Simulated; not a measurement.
# Collinear magnetic orders of CrIr3

Aim: find out whether CrIr3 carries moments, and which collinear order costs least.

Method: PBEsol; plane-wave spin-polarised DFT, collinear, PAW, self-consistent single point; PAW set soft_1.

## (1) Set-up

Symmetry: Pm-3m, No. 221, cubic system. The conventional cell has a = 3.814 Å, b = 3.814 Å, c = 3.814 Å, α = 90.00°, β = 90.00°, γ = 90.00°. Nearest to Cr lie 12 Ir at 2.70 Å. Nearest to Ir lie 4 Cr at 2.70 Å and 8 Ir at 2.70 Å. Farther neighbours are not listed.

## (2) Run 1 (ferro +)

The first start has every moment pointing the same way.

The input, input.yaml:

```yaml
crystal:
  lattice:
    - [3.8141374133, 0.0, 0.0]
    - [0.0, 3.8141374133, 0.0]
    - [0.0, 0.0, 3.8141374133]
  atoms:
    - { symbol: Cr, position: [0.0, 0.0, 0.0], spin: 2.5 }
    - { symbol: Ir, position: [0.0, 0.5, 0.5] }
    - { symbol: Ir, position: [0.5, 0.5, 0.0] }
    - { symbol: Ir, position: [0.5, 0.0, 0.5] }
magnetization:
  spin_polarized: true
kpoints:
  mp_grid: { grid: [10, 10, 10] }
hamiltonian:
  xc: pbesol
  pseudopotentials: { kind: paw, paw: { folder: soft_1 }, xc_functional: pbe }
scf:
  occupations: { method: fermi_dirac, width: 0.1 }
  lower_state_search: "off"
checkpoint:
  write: ground.run
  compress: false
  write_wavefunctions: false
  write_every: 100000
output:
  write_density: true
  write_potential: true
  elf: true
  volumetric_format: npy
```

Started as:

```console
dft run input.yaml --threads 4 --pin off --max-ram 8192MiB --backend cpu --events-out ev --progress --plain --runs-dir out
```

Numbers of over 12 decimals in the logs are rounded to 6 here.

The program printed:

```text
Engine: dft, x86_64-unknown-linux-gnu
Pseudopotentials: kind: paw
Pseudopotential: Cr, paw, valence charge 14, recommended cutoff 420 eV (normal), soft_1/Cr.paw
Pseudopotential: Ir, paw, valence charge 17, recommended cutoff 420 eV (normal), soft_1/Ir.paw
Functional definition: PBEsol
  exchange = pbesol_x
  correlation = pbesol_c
Crystal: 4 atoms, lattice volume = 55.487 Å³
Basis set: ecut = 420 eV, 1045 PW (Γ)
Bands: 41, of which v1, the nominal top of the filled ones, is band 33 counted from 1 (32 counted from 0)
Symmetry: 48 space group operations
Space group: Pm-3m (ITA 221), of the structure as read, at distance tolerance 3.8e-5 Å
Magnetic group: BNS 221.92 (UNI 1594), of the structure as read, at distance tolerance 3.8e-5 Å
k-points: 56 of 1000
Non-local potential: Cr, projectors of the file, l = 0: 3, l = 1: 2, l = 2: 3, l = 3: 1
Non-local potential: Ir, projectors of the file, l = 0: 3, l = 1: 2, l = 2: 2, l = 3: 1
PAW form: soft (Blöchl's): semilocal exchange-correlation on the pseudo side does not see the compensation charge
PAW frozen core: Cr, regenerated for the run's functional, and the local potential with it (the file was generated under x = pbe(κ = 0.804, μ = 0.219515), c = pbe(β = 0.066725))
PAW frozen core: Ir, regenerated for the run's functional, and the local potential with it (the file was generated under x = pbe(κ = 0.804, μ = 0.219515), c = pbe(β = 0.066725))
PAW one-centre angular grid: Cr, 590 points (default); XC on 64 Gauss nodes
PAW one-centre angular grid: Ir, 590 points (default); XC on 64 Gauss nodes
Initial density: superposition of atomic densities (chi_scale 0.1, normalization cell, long waves kept (reshape's long-wave potential 0.00 eV rms))
Starting moments: Σ|m| = 2.5 μB on 1 of 4 sites
Initial wavefunctions: pseudopotential atomic-orbital guess
Functional: x = pbesol(κ = 0.804, μ = 0.123457), c = pbesol(β = 0.046)
SCF iter   1: F=—  HF=-38753.218418 eV  |F-HF|=—  |Δ(HF+E_count)|=         —  Δρ=1.40e-1 (↑1.40e-1 ↓3.40e-2)  dr2=1.55e1  dr2_m=2.11e0  M=0.838 μB ∫|m|=1.748 μB  β_m=0.30  ethr=3.10e-3  ⟨swp⟩=5.3  Hψ=14807  notcnv=0
preconditioner: auto → Kerker (q_TF=auto, 2.801 Å⁻¹)  [metal: Δε(μ)=0.029 eV  Ē_g=7.225 eV  σ=0.100 eV  W_gap=0.07  n_scr=18 (ndim 8)  ℏωp=28.6 eV  f_vac=0.000  D(μ)=2.76/eV (n_scr^D=26)]
spin=Collinear: Kerker preconditioning applied to the charge; magnetization (m = ρ↑ − ρ↓) channel mixes plain (no charge-response kernel on spin).
SCF iter   2: F=—  HF=-38752.293921 eV  |F-HF|=—  |Δ(HF+E_count)|=   9.24e-1  Δρ=6.16e-2 (↑4.76e-2 ↓6.16e-2)  dr2=8.85e0  dr2_m=1.17e-1  M=1.485 μB ∫|m|=2.263 μB  β_m=0.30  ethr=3.10e-3  ⟨swp⟩=2.7  Hψ=10036  notcnv=0  defer=4
SCF iter   3: F=—  HF=-38751.729867 eV  |F-HF|=—  |Δ(HF+E_count)|=   5.64e-1  Δρ=4.53e-2 (↑4.53e-2 ↓1.98e-2)  dr2=1.54e0  dr2_m=2.49e-1  M=1.183 μB ∫|m|=2.146 μB  β_m=0.30  ethr=3.10e-3  ⟨swp⟩=2.2  Hψ=6056  notcnv=0  defer=5
SCF iter   4: F=—  HF=-38751.382318 eV  |F-HF|=—  |Δ(HF+E_count)|=   3.48e-1  Δρ=1.78e-2 (↑8.57e-3 ↓1.78e-2)  dr2=2.83e-1  dr2_m=3.26e-2  M=1.320 μB ∫|m|=2.332 μB  β_m=1.00  ethr=2.37e-3  ⟨swp⟩=2.0  Hψ=7632  notcnv=0  defer=5
SCF iter   5: F=—  HF=-38751.402110 eV  |F-HF|=—  |Δ(HF+E_count)|=   1.98e-2  Δρ=9.22e-3 (↑9.22e-3 ↓4.49e-3)  dr2=1.09e-1  dr2_m=6.79e-3  M=1.198 μB ∫|m|=2.329 μB  β_m=0.30  ethr=4.35e-4  ⟨swp⟩=2.0  Hψ=6768  notcnv=0  defer=4
SCF iter   6: F=—  HF=-38751.400132 eV  |F-HF|=—  |Δ(HF+E_count)|=   1.98e-3  Δρ=3.32e-3 (↑3.00e-3 ↓3.32e-3)  dr2=3.19e-2  dr2_m=6.08e-4  M=1.228 μB ∫|m|=2.366 μB  β_m=1.00  ethr=1.68e-4  ⟨swp⟩=2.0  Hψ=5183  notcnv=0  defer=4
SCF iter   7: F=—  HF=-38751.399223 eV  |F-HF|=—  |Δ(HF+E_count)|=   9.10e-4  Δρ=1.19e-3 (↑7.01e-4 ↓1.19e-3)  dr2=2.34e-3  dr2_m=1.98e-4  M=1.206 μB ∫|m|=2.361 μB  β_m=0.30  ethr=4.91e-5  ⟨swp⟩=1.0  Hψ=4637  notcnv=0  defer=4
SCF iter   8: F=—  HF=-38751.399256 eV  |F-HF|=—  |Δ(HF+E_count)|=   3.30e-5  Δρ=1.34e-3 (↑1.34e-3 ↓6.66e-4)  dr2=6.40e-4  dr2_m=4.64e-4  M=1.196 μB ∫|m|=2.349 μB  β_m=0.30  ethr=3.60e-6  ⟨swp⟩=2.0  Hψ=7292  notcnv=0  defer=4
SCF iter   9: F=—  HF=-38751.399542 eV  |F-HF|=—  |Δ(HF+E_count)|=   2.86e-4  Δρ=1.40e-3 (↑1.40e-3 ↓6.55e-4)  dr2=5.22e-4  dr2_m=5.15e-4  M=1.191 μB ∫|m|=2.341 μB  β_m=0.30  ethr=9.85e-7  ⟨swp⟩=1.1  Hψ=4606  notcnv=0  defer=4
SCF iter  10: F=—  HF=-38751.399736 eV  |F-HF|=—  |Δ(HF+E_count)|=   1.94e-4  Δρ=9.75e-4 (↑7.33e-4 ↓9.75e-4)  dr2=4.19e-5  dr2_m=3.70e-4  M=1.190 μB ∫|m|=2.335 μB  β_m=0.30  ethr=8.03e-7  ⟨swp⟩=1.2  Hψ=4617  notcnv=0  defer=4
[...]
SCF iter  14: F=—  HF=-38751.400172 eV  |F-HF|=—  |Δ(HF+E_count)|=   6.51e-5  Δρ=7.30e-4 (↑7.30e-4 ↓6.48e-4)  dr2=4.53e-6  dr2_m=2.41e-4  M=1.180 μB ∫|m|=2.311 μB  β_m=0.30  ethr=1.54e-10  ⟨swp⟩=4.7  Hψ=15210  notcnv=0
SCF iter  15: F=—  HF=-38751.400220 eV  |F-HF|=—  |Δ(HF+E_count)|=   4.84e-5  Δρ=6.42e-4 (↑6.42e-4 ↓5.91e-4)  dr2=1.86e-6  dr2_m=1.94e-4  M=1.179 μB ∫|m|=2.307 μB  β_m=0.30  ethr=2.37e-10  ⟨swp⟩=2.9  Hψ=8550  notcnv=0
Mixer restart at iter 15: flushing history
spin-set hold released at iteration 15 (site moments' squared step at or under half its running peak, from the soft ceiling on): the magnetisation degrees of freedom join the quasi-Newton model from the next iteration; the mixer history was flushed
SCF iter  16: F=—  HF=-38751.400256 eV  |F-HF|=—  |Δ(HF+E_count)|=   3.62e-5  Δρ=5.51e-4 (↑5.51e-4 ↓5.45e-4)  dr2=1.96e-7  dr2_m=1.53e-4  M=1.178 μB ∫|m|=2.303 μB  β_m=0.38  ethr=2.37e-10  ⟨swp⟩=2.7  Hψ=8470  notcnv=0
SCF iter  17: F=—  HF=-38751.400352 eV  |F-HF|=—  |Δ(HF+E_count)|=   9.60e-5  Δρ=6.32e-4 (↑6.32e-4 ↓1.37e-4)  dr2=1.92e-4  dr2_m=7.36e-5  M=1.173 μB ∫|m|=2.287 μB  β_m=0.46  ethr=1.54e-10  ⟨swp⟩=6.0  Hψ=16961  notcnv=0
SCF iter  18: F=—  HF=-38751.400372 eV  |F-HF|=—  |Δ(HF+E_count)|=   1.91e-5  Δρ=1.23e-4 (↑4.46e-5 ↓1.23e-4)  dr2=8.15e-6  dr2_m=3.28e-6  M=1.170 μB ∫|m|=2.274 μB  β_m=0.69  ethr=2.37e-10  ⟨swp⟩=3.4  Hψ=9858  notcnv=0
SCF iter  19: F=—  HF=-38751.400373 eV  |F-HF|=—  |Δ(HF+E_count)|=   1.78e-6  Δρ=4.73e-5 (↑3.46e-5 ↓4.73e-5)  dr2=4.75e-7  dr2_m=8.03e-7  M=1.171 μB ∫|m|=2.272 μB  β_m=0.85  ethr=2.37e-10  ⟨swp⟩=2.2  Hψ=8268  notcnv=0
iter 20 did not close the SCF: its close was put off for a magnetic moment that had not settled (scf_convergence_deferred on its scf_iter line)
SCF iter  20: F=-38751.400374 eV  HF=-38751.400374 eV  |F-HF|=1.52e-8  |Δ(HF+E_count)|=   8.02e-7  Δρ=1.13e-5 (↑1.13e-5 ↓7.90e-6)  dr2=1.15e-8  dr2_m=4.38e-8  M=1.171 μB ∫|m|=2.270 μB  β_m=0.92  ethr=1.54e-10  ⟨swp⟩=1.1  Hψ=13098  notcnv=0
SCF iter  21: F=-38751.400374 eV  HF=-38751.400374 eV  |F-HF|=1.88e-8  |Δ(HF+E_count)|=   4.14e-8  Δρ=3.45e-6 (↑3.45e-6 ↓1.64e-6)  dr2=1.88e-8  dr2_m=6.34e-10  M=1.171 μB ∫|m|=2.270 μB  ethr=1.77e-11  ⟨swp⟩=1.0  Hψ=13056  notcnv=0
SCF 1 converged in 21 iterations: F = -38751.400374 eV  dr2 = 1.88e-8
  greatest PAW one-centre occupation: 1.000 electrons in one spin orbital (limit 2), on the Cr atom at site 0 (counted from 0), in its partial waves of l = 0
SCF converged after 21 iterations
Magnetization: 1.1706 μB (33.0853 up, 31.9147 down)
Absolute magnetization: 2.2695 μB (∫|ρ↑−ρ↓|, with the PAW one-centre terms)
Spin contamination: 0.2840 ħ² per cell (⟨S²⟩ above its minimum at these occupations)
Per-site moments (μB) at R_I (Å): [(1.635351, 1.112514), (-0.164118, 1.112514), (-0.164118, 1.112514), (-0.164118, 1.112514)]
Free energy (F): -38751.400374 eV
Harris-Foulkes:  -38751.400374 eV  (|F-HF|=1.88e-8)
Internal energy: -38751.304177 eV  (E = F + TS)
E sigma→0 (E₀):  -38751.352276 eV
Entropy (-TS):   -0.096197 eV (-24.049 meV/atom)
Fermi energy:    23.351279 eV
--- Per-component energies (eV) ---
  E_band       = -449.006694
  E_kinetic    = 1918.422281
  E_local      = -4525.181126  (includes V_loc(G=0)·N_el)
  E_nonlocal   = 623.080819
  E_hartree    = 1783.911350
  E_xc         = -802.100090
  E_vxc        = -916.094604  (∫ρ·V_xc dr)
  E_paw        = -28580.144507  (= ΣΔE_a)
  E_vpaw       = -1117.056111  (= ΣTr[D̂ρ^β])
  E_aug_tail   = 0.001954  (compensation charges beyond the density's cutoff)
  E_ewald      = -9170.250902
  E_core_change = 0.956044  (= ΣΔE_core)
  E_smearing   = -0.096197  (= −TS)
  E_closure    = -0.000000  (closes the sum)
  Σ components = -38751.400374   (vs F -38751.400374, Δ=0.00e0)
--- Band table (eV; the first three rows and the last of 112) ---
  k-point 0 ↑: bands = [... 29 lower, 24.3475, 24.7300, 24.7784, 24.7784, 24.7784, 25.3289, 25.3289, 25.3289, ... 4 higher]
  k-point 1 ↑: bands = [... 29 lower, 23.8557, 24.1831, 24.2689, 24.5767, 24.7778, 24.8243, 24.8243, 24.8727, ... 4 higher]
  k-point 2 ↑: bands = [... 29 lower, 22.9127, 23.5854, 23.7517, 23.8856, 24.3010, 24.3048, 24.3048, 24.7764, ... 4 higher]
  k-point 55 ↓: bands = [... 29 lower, 23.0818, 23.0818, 23.0818, 24.6565, 24.6565, 24.6565, 25.2571, 25.2571, ... 4 higher]
```

Run time: 13 s. Hardware: 4 threads of Intel Xeon Platinum 8488C (Sapphire Rapids), shared host; peak memory 0.53 GiB; 25 s of CPU time.

Site moment by atom:

| atom | site moment (μB) |
| --- | --- |
| Cr1 | 1.64 |
| Ir2 | -0.16 |
| Ir3 | -0.16 |
| Ir4 | -0.16 |

The run ends ferromagnetic, with moments up to 1.64 μB.

Spin density in the ac plane at fractional y = 0.000, with atoms of Cr and Ir within 0.2 Å of it.

Ten even steps from '0' (-0.1 e/Å³) to '9' (2.3 e/Å³), each cell a mean:
```
75210000000135
42100000000013
11000000000001
00000000000000
00000000000000
00000000000000
00000000000000
00000000000000
00000000000000
00000000000000
10000000000001
32000000000012
64200000000125
96310000000147
```
Columns run along a (3.8 Å), rows up along c (3.8 Å). Atoms in or near the plane, at fractional coordinates: Cr at (0.00, 0.00), Ir at (0.50, 0.50).

Valence density in the ac plane at fractional y = 0.000, with atoms of Cr and Ir within 0.2 Å of it. It is the smooth field of the valence electrons, not physical close to the nuclei.

Ten even steps from '_' (0 e/Å³) to '@' (21 e/Å³), each cell a mean:
```
##==..__________________::++
--::____________________..::
____________________________
____________________________
__________....::..__________
__________::--==--..________
________..::======::________
__________::--==--..________
__________..::::::..________
______________..____________
____________________________
....______________________..
**==..__________________::==
@@**..__________________--##
```
Columns run along a (3.8 Å), rows up along c (3.8 Å). Atoms in or near the plane, at fractional coordinates: Cr at (0.00, 0.00), Ir at (0.50, 0.50).

ELF in the ac plane at fractional y = 0.000, with atoms of Cr and Ir within 0.2 Å of it. It is the smooth field of the valence electrons, not physical close to the nuclei.

Values, 14 rows by 14 columns, each cell a mean:
```
0.84 0.73 0.46 0.21 0.16 0.22 0.22 0.22 0.23 0.20 0.15 0.27 0.56 0.77
0.63 0.53 0.31 0.18 0.22 0.28 0.26 0.25 0.27 0.27 0.20 0.20 0.38 0.56
0.31 0.25 0.19 0.24 0.33 0.32 0.30 0.29 0.30 0.33 0.31 0.21 0.20 0.27
0.14 0.15 0.23 0.33 0.35 0.38 0.42 0.44 0.41 0.37 0.35 0.31 0.20 0.15
0.18 0.21 0.30 0.33 0.39 0.51 0.57 0.58 0.56 0.48 0.37 0.33 0.27 0.20
0.21 0.24 0.28 0.32 0.46 0.59 0.57 0.53 0.58 0.56 0.41 0.30 0.27 0.23
0.20 0.23 0.26 0.32 0.49 0.59 0.50 0.42 0.53 0.58 0.44 0.29 0.25 0.22
0.21 0.23 0.27 0.32 0.47 0.59 0.55 0.50 0.57 0.57 0.42 0.30 0.26 0.22
0.19 0.23 0.30 0.32 0.42 0.55 0.59 0.59 0.59 0.51 0.38 0.32 0.28 0.22
0.14 0.17 0.26 0.34 0.36 0.42 0.47 0.49 0.46 0.39 0.35 0.33 0.22 0.16
0.23 0.20 0.18 0.27 0.34 0.32 0.32 0.32 0.32 0.33 0.33 0.24 0.18 0.21
0.52 0.43 0.25 0.18 0.26 0.30 0.27 0.26 0.28 0.30 0.23 0.19 0.31 0.46
0.80 0.69 0.43 0.20 0.17 0.23 0.23 0.23 0.24 0.21 0.15 0.25 0.53 0.73
0.90 0.80 0.52 0.23 0.14 0.19 0.21 0.20 0.21 0.18 0.14 0.31 0.63 0.84
```
Columns run along a (3.8 Å), rows up along c (3.8 Å). Atoms in or near the plane, at fractional coordinates: Cr at (0.00, 0.00), Ir at (0.50, 0.50).

## (3) Run 2 (antiferro q=(1/2,1/2,1/2) +−)

Wavevectors q are in fractions of the reciprocal vectors of the first cell as typed.

Opposed moments come next; the k mesh has the same density, so that energies compare.

This order needs a doubled cell of 8 atoms.

input.yaml, the sections that differ from step 2:

```yaml
crystal:
  lattice:
    - [7.6282748266, 0.0, 0.0]
    - [3.8141374133, 3.8141374133, 0.0]
    - [3.8141374133, 0.0, 3.8141374133]
  atoms:
    - { symbol: Cr, position: [0.0, 0.0, 0.0], spin: 2.5 }
    - { symbol: Cr, position: [0.5, 0.0, 0.0], spin: -2.5 }
    - { symbol: Ir, position: [0.5, 0.5, 0.5] }
    - { symbol: Ir, position: [0.0, 0.5, 0.5] }
    - { symbol: Ir, position: [0.0, 0.5, 0.0] }
    - { symbol: Ir, position: [0.5, 0.5, 0.0] }
    - { symbol: Ir, position: [0.0, 0.0, 0.5] }
    - { symbol: Ir, position: [0.5, 0.0, 0.5] }
kpoints:
  mp_grid: { grid: [5, 10, 10] }
# magnetization, hamiltonian, scf, checkpoint: as in step 2
# output: removed
```

The program printed:

```text
[...]
Crystal: 8 atoms, lattice volume = 110.973 Å³
Basis set: ecut = 420 eV, 2109 PW (Γ)
Bands: 81, of which v1, the nominal top of the filled ones, is band 65 counted from 1 (64 counted from 0)
Symmetry: 48 space group operations
[...]
k-points: 28 of 500
[...]
Starting moments: Σ|m| = 5 μB on 2 of 8 sites
Starting magnetic order: antiferromagnet; a translation exchanges its spin sublattices: spin-degenerate at every k-point
[...]
SCF iter   1: F=—  HF=-77506.395531 eV  |F-HF|=—  |Δ(HF+E_count)|=         —  Δρ=1.03e-1 (↑1.03e-1 ↓1.03e-1)  dr2=3.32e1  dr2_m=4.25e0  M=0.000 μB ∫|m|=2.985 μB  β_m=0.30  ethr=3.10e-3  ⟨swp⟩=5.0  Hψ=7058  notcnv=0  defer=16
[...]
SCF iter   8: F=—  HF=-77502.647959 eV  |F-HF|=—  |Δ(HF+E_count)|=   3.66e-5  Δρ=1.02e-3 (↑1.02e-3 ↓1.02e-3)  dr2=6.96e-4  dr2_m=9.44e-4  M=0.000 μB ∫|m|=3.902 μB  β_m=0.30  ethr=5.36e-6  ⟨swp⟩=2.0  Hψ=3398  notcnv=0  defer=32
[...]
spin-set hold released at iteration 8 (site moments contracting): the magnetisation degrees of freedom join the quasi-Newton model from the next iteration; the mixer history was flushed
SCF iter   9: F=—  HF=-77502.648661 eV  |F-HF|=—  |Δ(HF+E_count)|=   7.02e-4  Δρ=1.12e-3 (↑1.12e-3 ↓1.12e-3)  dr2=2.19e-4  dr2_m=1.24e-3  M=0.000 μB ∫|m|=3.881 μB  β_m=0.55  ethr=5.35e-7  ⟨swp⟩=2.0  Hψ=3116  notcnv=0  defer=32
[...]
SCF iter  16: F=-77502.651515 eV  HF=-77502.651515 eV  |F-HF|=7.82e-8  |Δ(HF+E_count)|=   1.46e-8  Δρ=4.05e-6 (↑4.05e-6 ↓4.05e-6)  dr2=8.08e-8  dr2_m=3.02e-9  M=0.000 μB ∫|m|=3.650 μB  ethr=7.69e-11  ⟨swp⟩=1.0  Hψ=4616  notcnv=0
SCF 1 converged in 16 iterations: F = -77502.651515 eV  dr2 = 8.08e-8
[...]
SCF converged after 16 iterations
Magnetization: 0.0000 μB (65.0000 up, 65.0000 down)
Absolute magnetization: 3.6682 μB (∫|ρ↑−ρ↓|, with the PAW one-centre terms)
[...]
Per-site moments (μB) at R_I (Å): [(1.500081, 1.112514), (-1.500081, 1.112514), (2.7087108430754234e-16, 1.112514), (-2.5568445990965564e-16, 1.112514), (-6.937644022342107e-16, 1.112514), (6.655406785268567e-16, 1.112514), (-3.058664674174369e-16, 1.112514), (3.2089513910275373e-16, 1.112514)]
Free energy (F): -77502.651515 eV
[...]
Internal energy: -77502.415105 eV  (E = F + TS)
E sigma→0 (E₀):  -77502.533310 eV
Entropy (-TS):   -0.236410 eV (-29.551 meV/atom)
Fermi energy:    23.368952 eV
[...]
```

Elapsed: 4.8 s, on 4 threads; peak memory 0.8 GiB.

Site moment by atom:

```csv
atom,site moment (μB)
Cr1,1.50
Cr2,-1.50
Ir3,0.00
Ir4,0.00
Ir5,0.00
Ir6,0.00
Ir7,0.00
Ir8,0.00
```

The run ends antiferromagnetic, with moments up to 1.50 μB, 18.7 meV an atom above the first run in free energy.

(Continued in part 2 of 2.)

[Logs and program files are shortened in this print: banners, set-up blocks, solver, clock and traceback lines can be left out without a mark of their own.]

[Logs are printed without paths, hosts, clocks, repeated set-up lines and the standing remarks that a program may print on its own settings, such as how far it seeks lower states.]

[Hosts, paths, dates, database ids (printed as entryN), source tags and the programs' standing remarks are cut or masked in the printed files.]

[Where a cell is said to come from a database of computed structures, the database is the Materials Project.]
